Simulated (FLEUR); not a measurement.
# NiS: parallel and opposed starts, part 2 of 3

Does NiS prefer parallel or opposed moments?

FLEUR MaX-R8.1; PBE with U = 6 eV on Ni d; all-electron FLAPW, Dirac cores, scalar-relativistic bands.

So far, largest spin moment in the muffin-tin sphere (μB): step 2 (start 1: ferro ++) 1.61.

## Step 3: Order 2, typed as antiferro q=(0,0,1/2) +-+-

Another pattern of signs weighs the neighbour shells otherwise.

This order needs a doubled cell of 8 atoms. The mesh is halved along the doubled vector, so that both cells sample the same points. The k list default-1 (kpts.xml, not shown) is a Γ-centred 8×8×2 mesh.

Input file inp.xml:

```
<?xml version="1.0" encoding="UTF-8" standalone="no"?>
<fleurInput fleurInputVersion="0.39">
   <comment>
      NiS
   </comment>
   <calculationSetup>
      <cutoffs Kmax="4.31" Gmax="12.9" GmaxXC="12.9" numbands="0"/>
      <scfLoop itmax="120" minDistance="0.0001" maxIterBroyd="15" imix="Anderson" alpha="0.05" precondParam="0.0" spinf="2.0" sdNocoIR="T"/>
      <coreElectrons ctail="T" frcor="F" kcrel="0" coretail_lmax="0"/>
      <xcFunctional name="pbe" relativisticCorrections="F"/>
      <magnetism jspins="2"/>
      <soc l_soc="F" theta="0.0" phi="0.0" spav="F"/>
      <expertModes spex="0" secvar="F"/>
      <geometryOptimization l_f="F" forcealpha="1.0" forcemix="BFGS" epsdisp="0.00001" epsforce="0.00001"/>
      <ldaU l_linMix="F" mixParam="0.05" spinf="1.0"/>
   </calculationSetup>
   <cell>
      <bzIntegration valenceElectrons="96.0" mode="hist" fermiSmearingEnergy="0.00183747">
         <kPointListSelection listName="default-1"/>
         <xi:include xmlns:xi="http://www.w3.org/2001/XInclude" href="kpts.xml"> </xi:include>
      </bzIntegration>
      <xi:include xmlns:xi="http://www.w3.org/2001/XInclude" href="sym.xml"> </xi:include>
      <bulkLattice scale="1.0">
         <bravaisMatrix>
            <row-1>    6.4817606073968967     0.0000000000000000     0.0000000000000000</row-1>
            <row-2>   -3.2408803036889999     5.6133693472563166     0.0000000000000000</row-2>
            <row-3>    0.0000000000000000     0.0000000000000000    20.1822750107279987</row-3>
         </bravaisMatrix>
      </bulkLattice>
   </cell>
   <atomSpecies>
      <species name="Nickel (Ni2.000" element="Ni" atomicNumber="28">
         <mtSphere radius="2.46" gridPoints="813" logIncrement="0.015"/>
         <atomicCutoffs lmax="10" lnonsphr="8"/>
         <electronConfig flipSpins="F">
            <coreConfig>(1s1/2) (2s1/2) (2p1/2) (2p3/2)</coreConfig>
            <valenceConfig>(3s1/2) (3p1/2) (3p3/2) (4s1/2) (3d3/2) (3d5/2)</valenceConfig>
            <stateOccupation state="(3d3/2)" spinUp="2.0" spinDown="1.2"/>
            <stateOccupation state="(3d5/2)" spinUp="3.0" spinDown="1.8"/>
         </electronConfig>
         <energyParameters s="4" p="4" d="3" f="4"/>
         <ldaU l="2" U="6.0" J="0.0" l_amf="F"/>
         <lo type="SCLO" l="0" n="3" eDeriv="0"/>
         <lo type="SCLO" l="1" n="3" eDeriv="0"/>
      </species>
      <species name="Nickel (Ni-2.000" element="Ni" atomicNumber="28">
         <mtSphere radius="2.46" gridPoints="813" logIncrement="0.015"/>
         <atomicCutoffs lmax="10" lnonsphr="8"/>
         <electronConfig flipSpins="F">
            <coreConfig>(1s1/2) (2s1/2) (2p1/2) (2p3/2)</coreConfig>
            <valenceConfig>(3s1/2) (3p1/2) (3p3/2) (4s1/2) (3d3/2) (3d5/2)</valenceConfig>
            <stateOccupation state="(3d3/2)" spinUp="1.2" spinDown="2.0"/>
            <stateOccupation state="(3d5/2)" spinUp="1.8" spinDown="3.0"/>
         </electronConfig>
         <energyParameters s="4" p="4" d="3" f="4"/>
         <ldaU l="2" U="6.0" J="0.0" l_amf="F"/>
         <lo type="SCLO" l="0" n="3" eDeriv="0"/>
         <lo type="SCLO" l="1" n="3" eDeriv="0"/>
      </species>
      <species name="Sulfur (S)" element="S" atomicNumber="16">
         <mtSphere radius="1.74" gridPoints="575" logIncrement="0.02"/>
         <atomicCutoffs lmax="6" lnonsphr="4"/>
         <electronConfig flipSpins="F">
            <coreConfig>(1s1/2) (2s1/2) (2p1/2) (2p3/2)</coreConfig>
            <valenceConfig>(3s1/2) (3p1/2) (3p3/2)</valenceConfig>
            <stateOccupation state="(3p1/2)" spinUp="0.666667" spinDown="0.666667"/>
            <stateOccupation state="(3p3/2)" spinUp="1.333333" spinDown="1.333333"/>
         </electronConfig>
         <energyParameters s="3" p="3" d="3" f="4"/>
      </species>
   </atomSpecies>
   <atomGroups>
      <atomGroup species="Nickel (Ni2.000">
         <relPos label="                   1">.0000000000 .0000000000 .0000000000</relPos>
         <relPos label="                   3">.0000000000 .0000000000 1.000/4.000</relPos>
         <force calculate="T" relaxXYZ="TTT"/>
      </atomGroup>
      <atomGroup species="Nickel (Ni-2.000">
         <relPos label="                   2">.0000000000 .0000000000 1.000/2.000</relPos>
         <relPos label="                   4">.0000000000 .0000000000 -1.000/4.000</relPos>
         <force calculate="T" relaxXYZ="TTT"/>
      </atomGroup>
      <atomGroup species="Sulfur (S)">
         <relPos label="                   5">1.000/3.000 -1.000/3.000 1.000/8.000</relPos>
         <force calculate="T" relaxXYZ="TTT"/>
      </atomGroup>
      <atomGroup species="Sulfur (S)">
         <relPos label="                   6">1.000/3.000 -1.000/3.000 -3.000/8.000</relPos>
         <force calculate="T" relaxXYZ="TTT"/>
      </atomGroup>
      <atomGroup species="Sulfur (S)">
         <relPos label="                   7">-1.000/3.000 1.000/3.000 3.000/8.000</relPos>
         <relPos label="                   8">-1.000/3.000 1.000/3.000 -1.000/8.000</relPos>
         <force calculate="T" relaxXYZ="TTT"/>
      </atomGroup>
   </atomGroups>
   <output dos="F" band="F" slice="F">
      <bandDOS minEnergy="-.5*Htr" maxEnergy="0.5*Htr" sigma="0.015" storeEVData="T"/>
      <plotting iplot="0" polar="F">
         <plot TwoD="T" vec1="  1.0  0.0  0.0" vec2="  0.0  1.0  0.0" vec3="  0.0  0.0  1.0" zero="  0.0  0.0  0.0" file="plot"/>
      </plotting>
      <moessbauerParams electricFieldGradient="F" isomerShift="F" coreHyperfine="F" valenceHyperfine="F"/>
   </output>
</fleurInput>
```

Input file crystal.txt:

```
NiS
&input film=F cartesian=F /
3.43000000001  0.00000000000  0.00000000000
-1.71500000000  2.97046713499  0.00000000000
0.00000000000  0.00000000000  10.68000000000
1.8897261246
1.0 1.0 1.0

8
28 0.00000000000  0.00000000000  0.00000000000 : 2.000
28 0.00000000000  0.00000000000  0.50000000000 : -2.000
28 0.00000000000  0.00000000000  0.25000000000 : 2.000
28 0.00000000000  0.00000000000  0.75000000000 : -2.000
16 0.33333333333  0.66666666667  0.12500000000
16 0.33333333333  0.66666666667  0.62500000000
16 0.66666666667  0.33333333333  0.37500000000
16 0.66666666667  0.33333333333  0.87500000000

&kpt div1=8 div2=8 div3=2 gamma=T /
```

On the command line:

```sh
OMP_NUM_THREADS=1 inpgen -f crystal.txt > inpgen.log  # inp.xml is then edited as shown
OMP_NUM_THREADS=1 mpirun -n 4 fleur_MPI > fleur.log
```

Log:

```text
[banner, memory and clock lines left out]
Welcome to FLEUR        (www.flapw.de)
      MaX-Release 8.1          (www.max-centre.eu)

 ========== k-point set info ==========
 Selected k-point list: default-1
 k-point list type: mesh
 8 x 8 x 2
 Number of k points: 20

 ------------Calculation Setup---------------------------
 Number of PE/node        :            4
 Number of OMP-threads    :            1
 k-points in parallel     :            4
 pe's per k-point         :            1
 No of k-point loops      :            5
 Eigenvalue solver        :       lapack
 Number of basis functions:         1065
 Approximate size of matrices (H+S) per k-point:         0.034 GB
 no density matrix found ... skipping LDA+U
 Reset of history
 Iteration:     1   Distance:      34.77268978 me/bohr^3
 Iteration:     2   Distance:      34.03045010 me/bohr^3
 Iteration:     3   Distance:      29.46552158 me/bohr^3
 Iteration:     4   Distance:      23.22707556 me/bohr^3
 Iteration:     5   Distance:      13.02262006 me/bohr^3
 Iteration:     6   Distance:       8.34546690 me/bohr^3
 Iteration:     7   Distance:       6.86077317 me/bohr^3
 Iteration:     8   Distance:       3.69335720 me/bohr^3
 Iteration:     9   Distance:       2.36549727 me/bohr^3
 Iteration:    10   Distance:       1.68270505 me/bohr^3
 Iteration:    11   Distance:       2.77785816 me/bohr^3
 Iteration:    12   Distance:       0.52423063 me/bohr^3
 Iteration:    13   Distance:       0.29613918 me/bohr^3
 Iteration:    14   Distance:       0.29246134 me/bohr^3
 Iteration:    15   Distance:       0.12641175 me/bohr^3
 Iteration:    16   Distance:       0.06592118 me/bohr^3
 Iteration:    17   Distance:       0.06854416 me/bohr^3
 Iteration:    18   Distance:       0.06995749 me/bohr^3
 Iteration:    19   Distance:       0.03188395 me/bohr^3
 Iteration:    20   Distance:       0.01143956 me/bohr^3
 Iteration:    21   Distance:       0.02662098 me/bohr^3
 Iteration:    22   Distance:       0.01306080 me/bohr^3
 Iteration:    23   Distance:       0.00574601 me/bohr^3
 Iteration:    24   Distance:       0.00315920 me/bohr^3
 Iteration:    25   Distance:       0.00505384 me/bohr^3
 Iteration:    26   Distance:       0.00049182 me/bohr^3
 Iteration:    27   Distance:       0.00068397 me/bohr^3
 Iteration:    28   Distance:       0.00024018 me/bohr^3
 Iteration:    29   Distance:       0.00015422 me/bohr^3
 Iteration:    30   Distance:       0.00006163 me/bohr^3

 ********************************************************************
 Run finished successfully
 Stop message:
   all done
 ********************************************************************

--- out.xml (last complete iteration) ---
<iteration numberForCurrentRun="   30" overallNumber="   30">
         [... left out ...]
         <bandgap value="0.9947960212" units="eV"/>
         <sumValenceSingleParticleEnergies value="-69.2726578171" units="Htr"/>
         <FermiEnergy value="0.3188697072" units="Htr"/>
         <valenceDensity>
            <mtCharges spin="1">
               <mtCharge atomType="1" total="9.4404727" s="1.2194757" p="3.2707964" d="4.9110771" f="0.0308067"/>
               <mtCharge atomType="2" total="7.9710038" s="1.2168488" p="3.2693787" d="3.4485080" f="0.0286552"/>
               <mtCharge atomType="3" total="1.6011127" s="0.5566199" p="1.0262270" d="0.0168091" f="0.0012300"/>
               <mtCharge atomType="4" total="1.4314832" s="0.5310811" p="0.8853336" d="0.0139307" f="0.0009361"/>
               <mtCharge atomType="5" total="1.5101695" s="0.5485826" p="0.9437315" d="0.0165088" f="0.0011336"/>
            </mtCharges>
            <mtCharges spin="2">
               <mtCharge atomType="1" total="7.9710038" s="1.2168488" p="3.2693787" d="3.4485080" f="0.0286552"/>
               <mtCharge atomType="2" total="9.4404727" s="1.2194757" p="3.2707964" d="4.9110771" f="0.0308067"/>
               <mtCharge atomType="3" total="1.4314832" s="0.5310811" p="0.8853336" d="0.0139307" f="0.0009361"/>
               <mtCharge atomType="4" total="1.6011127" s="0.5566199" p="1.0262270" d="0.0168091" f="0.0012300"/>
               <mtCharge atomType="5" total="1.5101695" s="0.5485826" p="0.9437315" d="0.0165088" f="0.0011336"/>
            </mtCharges>
            <spinDependentCharge spin="1" total="48.0000000" interstitial="7.1241122" mtSpheres="40.8758878"/>
            <spinDependentCharge spin="2" total="48.0000000" interstitial="7.1241122" mtSpheres="40.8758878"/>
            <totalCharge value="96.0000000000"/>
         </valenceDensity>
         [... left out ...]
         <magneticMomentsInMTSpheres units="muBohr">
            <globalMagMoment atomType="1" vec="0.00000   0.00000   1.46947"/>
            <localMagMoment atomType="1" vec="0.00000   0.00000   1.46947"/>
            <globalMagMoment atomType="2" vec="0.00000   0.00000  -1.46947"/>
            <localMagMoment atomType="2" vec="0.00000   0.00000  -1.46947"/>
            <globalMagMoment atomType="3" vec="0.00000   0.00000   0.16962"/>
            <localMagMoment atomType="3" vec="0.00000   0.00000   0.16962"/>
            <globalMagMoment atomType="4" vec="0.00000   0.00000  -0.16962"/>
            <localMagMoment atomType="4" vec="0.00000   0.00000  -0.16962"/>
            <globalMagMoment atomType="5" vec="0.00000   0.00000   0.00000"/>
            <localMagMoment atomType="5" vec="0.00000   0.00000   0.00000"/>
         </magneticMomentsInMTSpheres>
         [... left out ...]
         <totalEnergy value="    -7679.8173331760" units="Htr">
            <sumOfEigenvalues value="    -4377.8783998729">
               <coreElectrons value="-4308.6057420558"/>
               <valenceElectrons value="-69.2726578171"/>
            </sumOfEigenvalues>
            <densityCoulombPotentialIntegral value="-11696.3392278111"/>
            <densityEffectivePotentialIntegral value="-12159.9148739753"/>
            <chargeDenXCDenIntegral value="-357.3603110628"/>
            <FockExchangeEnergyValence value="0.0000000000"/>
            <FockExchangeEnergyCore value="0.0000000000"/>
         [... left out ...]
            <dftUCorrection value="-3.4170884942"/>
            <tkbTimesEntropy value="0.0000000000"/>
            <freeEnergy value="-7679.8173331760"/>
            <extrapolationTo0K value="-7679.8173331760"/>
         </totalEnergy>
         [... left out ...]
         <ldaUDensityMatrixConvergence>
            <distance spin="1" distance="0.000003"/>
            <distance spin="2" distance="0.000003"/>
         </ldaUDensityMatrixConvergence>
         <densityConvergence units="me/bohr^3">
            <chargeDensity spin="1" distance="0.0000390550"/>
            <chargeDensity spin="2" distance="0.0000390230"/>
            <overallChargeDensity distance="0.0000479303"/>
            <spinDensity distance="0.0000616349"/>
         </densityConvergence>
      </iteration>
```

The job ended after 4.8 min (4 MPI ranks of Intel Xeon Platinum 8488C (Sapphire Rapids), shared host; peak memory 0.63 GiB).

Spin moment in the muffin-tin sphere by atom:

```
atom  spin moment in the muffin-tin sphere (μB)
 Ni1                                       1.47
 Ni2                                      -1.47
 Ni3                                       1.47
 Ni4                                      -1.47
  S5                                       0.17
  S6                                      -0.17
  S7                                       0.00
  S8                                       0.00
```

Read from the output:

| Property | Result |
| --- | --- |
| free energy | -208978.4758 eV |
| program's band gap on this mesh (in a metal only a level spacing) | 0.9948 eV |
| magnetization | 0 μB |
| final state | antiferromagnetic |

It lies 141 meV a seeded atom under the first start, and its largest moment is 1.47 μB against 1.61 μB.

## Step 4: Run 3 (antiferro +-)

An opposed order shows whether neighbours prefer unlike signs.

The k list default-1 (kpts.xml, not shown) is a Γ-centred 8×8×4 mesh.

inp.xml, as its differences from that of step 3:

```diff
@@ -17,3 +17,3 @@
    <cell>
-      <bzIntegration valenceElectrons="96.0" mode="hist" fermiSmearingEnergy="0.00183747">
+      <bzIntegration valenceElectrons="48.0" mode="hist" fermiSmearingEnergy="0.00183747">
          <kPointListSelection listName="default-1"/>
@@ -26,3 +26,3 @@
             <row-2>   -3.2408803036889999     5.6133693472563166     0.0000000000000000</row-2>
-            <row-3>    0.0000000000000000     0.0000000000000000    20.1822750107279987</row-3>
+            <row-3>    0.0000000000000000     0.0000000000000000    10.0911375053639993</row-3>
          </bravaisMatrix>
@@ -74,3 +74,2 @@
          <relPos label="                   1">.0000000000 .0000000000 .0000000000</relPos>
-         <relPos label="                   3">.0000000000 .0000000000 1.000/4.000</relPos>
          <force calculate="T" relaxXYZ="TTT"/>
@@ -79,3 +78,2 @@
          <relPos label="                   2">.0000000000 .0000000000 1.000/2.000</relPos>
-         <relPos label="                   4">.0000000000 .0000000000 -1.000/4.000</relPos>
          <force calculate="T" relaxXYZ="TTT"/>
@@ -83,12 +81,4 @@
       <atomGroup species="Sulfur (S)">
-         <relPos label="                   5">1.000/3.000 -1.000/3.000 1.000/8.000</relPos>
-         <force calculate="T" relaxXYZ="TTT"/>
-      </atomGroup>
-      <atomGroup species="Sulfur (S)">
-         <relPos label="                   6">1.000/3.000 -1.000/3.000 -3.000/8.000</relPos>
-         <force calculate="T" relaxXYZ="TTT"/>
-      </atomGroup>
-      <atomGroup species="Sulfur (S)">
-         <relPos label="                   7">-1.000/3.000 1.000/3.000 3.000/8.000</relPos>
-         <relPos label="                   8">-1.000/3.000 1.000/3.000 -1.000/8.000</relPos>
+         <relPos label="                   3">1.000/3.000 -1.000/3.000 1.000/4.000</relPos>
+         <relPos label="                   4">-1.000/3.000 1.000/3.000 -1.000/4.000</relPos>
          <force calculate="T" relaxXYZ="TTT"/>
```

Input file crystal.txt:

```
NiS
&input film=F cartesian=F /
3.43000000001  0.00000000000  0.00000000000
-1.71500000000  2.97046713499  0.00000000000
0.00000000000  0.00000000000  5.34000000000
1.8897261246
1.0 1.0 1.0

4
28 0.00000000000  0.00000000000  0.00000000000 : 2.000
28 0.00000000000  0.00000000000  0.50000000000 : -2.000
16 0.33333333333  0.66666666667  0.25000000000
16 0.66666666667  0.33333333333  0.75000000000

&kpt div1=8 div2=8 div3=4 gamma=T /
```

Log:

```text
[banner, memory and clock lines left out]
Welcome to FLEUR        (www.flapw.de)
      MaX-Release 8.1          (www.max-centre.eu)

 ========== k-point set info ==========
 Selected k-point list: default-1
 k-point list type: mesh
 0 x 0 x 0
 Number of k points: 36

 [... set-up left out ...]
 no density matrix found ... skipping LDA+U
 Reset of history
 Iteration:     1   Distance:      34.49117521 me/bohr^3
 Iteration:     2   Distance:      32.72253254 me/bohr^3
 Iteration:     3   Distance:      28.58204897 me/bohr^3
 Iteration:     4   Distance:      24.60333858 me/bohr^3
[...]
[... left out ...]
            <freeEnergy value="-3839.9147570622"/>
            <extrapolationTo0K value="-3839.9147570622"/>
         </totalEnergy>
         [... left out ...]
         <ldaUDensityMatrixConvergence>
            <distance spin="1" distance="0.000001"/>
            <distance spin="2" distance="0.000001"/>
         </ldaUDensityMatrixConvergence>
         <densityConvergence units="me/bohr^3">
            <chargeDensity spin="1" distance="0.0000277010"/>
            <chargeDensity spin="2" distance="0.0000250432"/>
            <overallChargeDensity distance="0.0000415370"/>
            <spinDensity distance="0.0000326143"/>
         </densityConvergence>
      </iteration>
```

It took 54 s on 4 MPI ranks; peak memory 0.35 GiB.

Spin moment in the muffin-tin sphere by atom:

```
atom  spin moment in the muffin-tin sphere (μB)
 Ni1                                       1.39
 Ni2                                      -1.39
  S3                                       0.00
  S4                                       0.00
```

Read from the output:

```yaml
free_energy: -104489.4036 eV
program_s_band_gap_on_this_mesh_in_a_metal_only_a_level_spacing: 1.470 eV
magnetization: 0 μB
final_state: antiferromagnetic
```

It lies 224 meV a seeded atom under the first start, and its largest moment is 1.39 μB against 1.61 μB.

(Continued in part 3 of 3.)

[Logs and program files are shortened in this print: banners, set-up blocks, solver, clock and traceback lines can be left out without a mark of their own.]

[Logs are printed without paths, hosts, clocks, repeated set-up lines and the standing remarks that a program may print on its own settings, such as how far it seeks lower states.]

[Hosts, paths, dates, database ids (printed as entryN), source tags and the programs' standing remarks are cut or masked in the printed files.]

[Where a cell is said to come from a database of computed structures, the database is the Materials Project.]
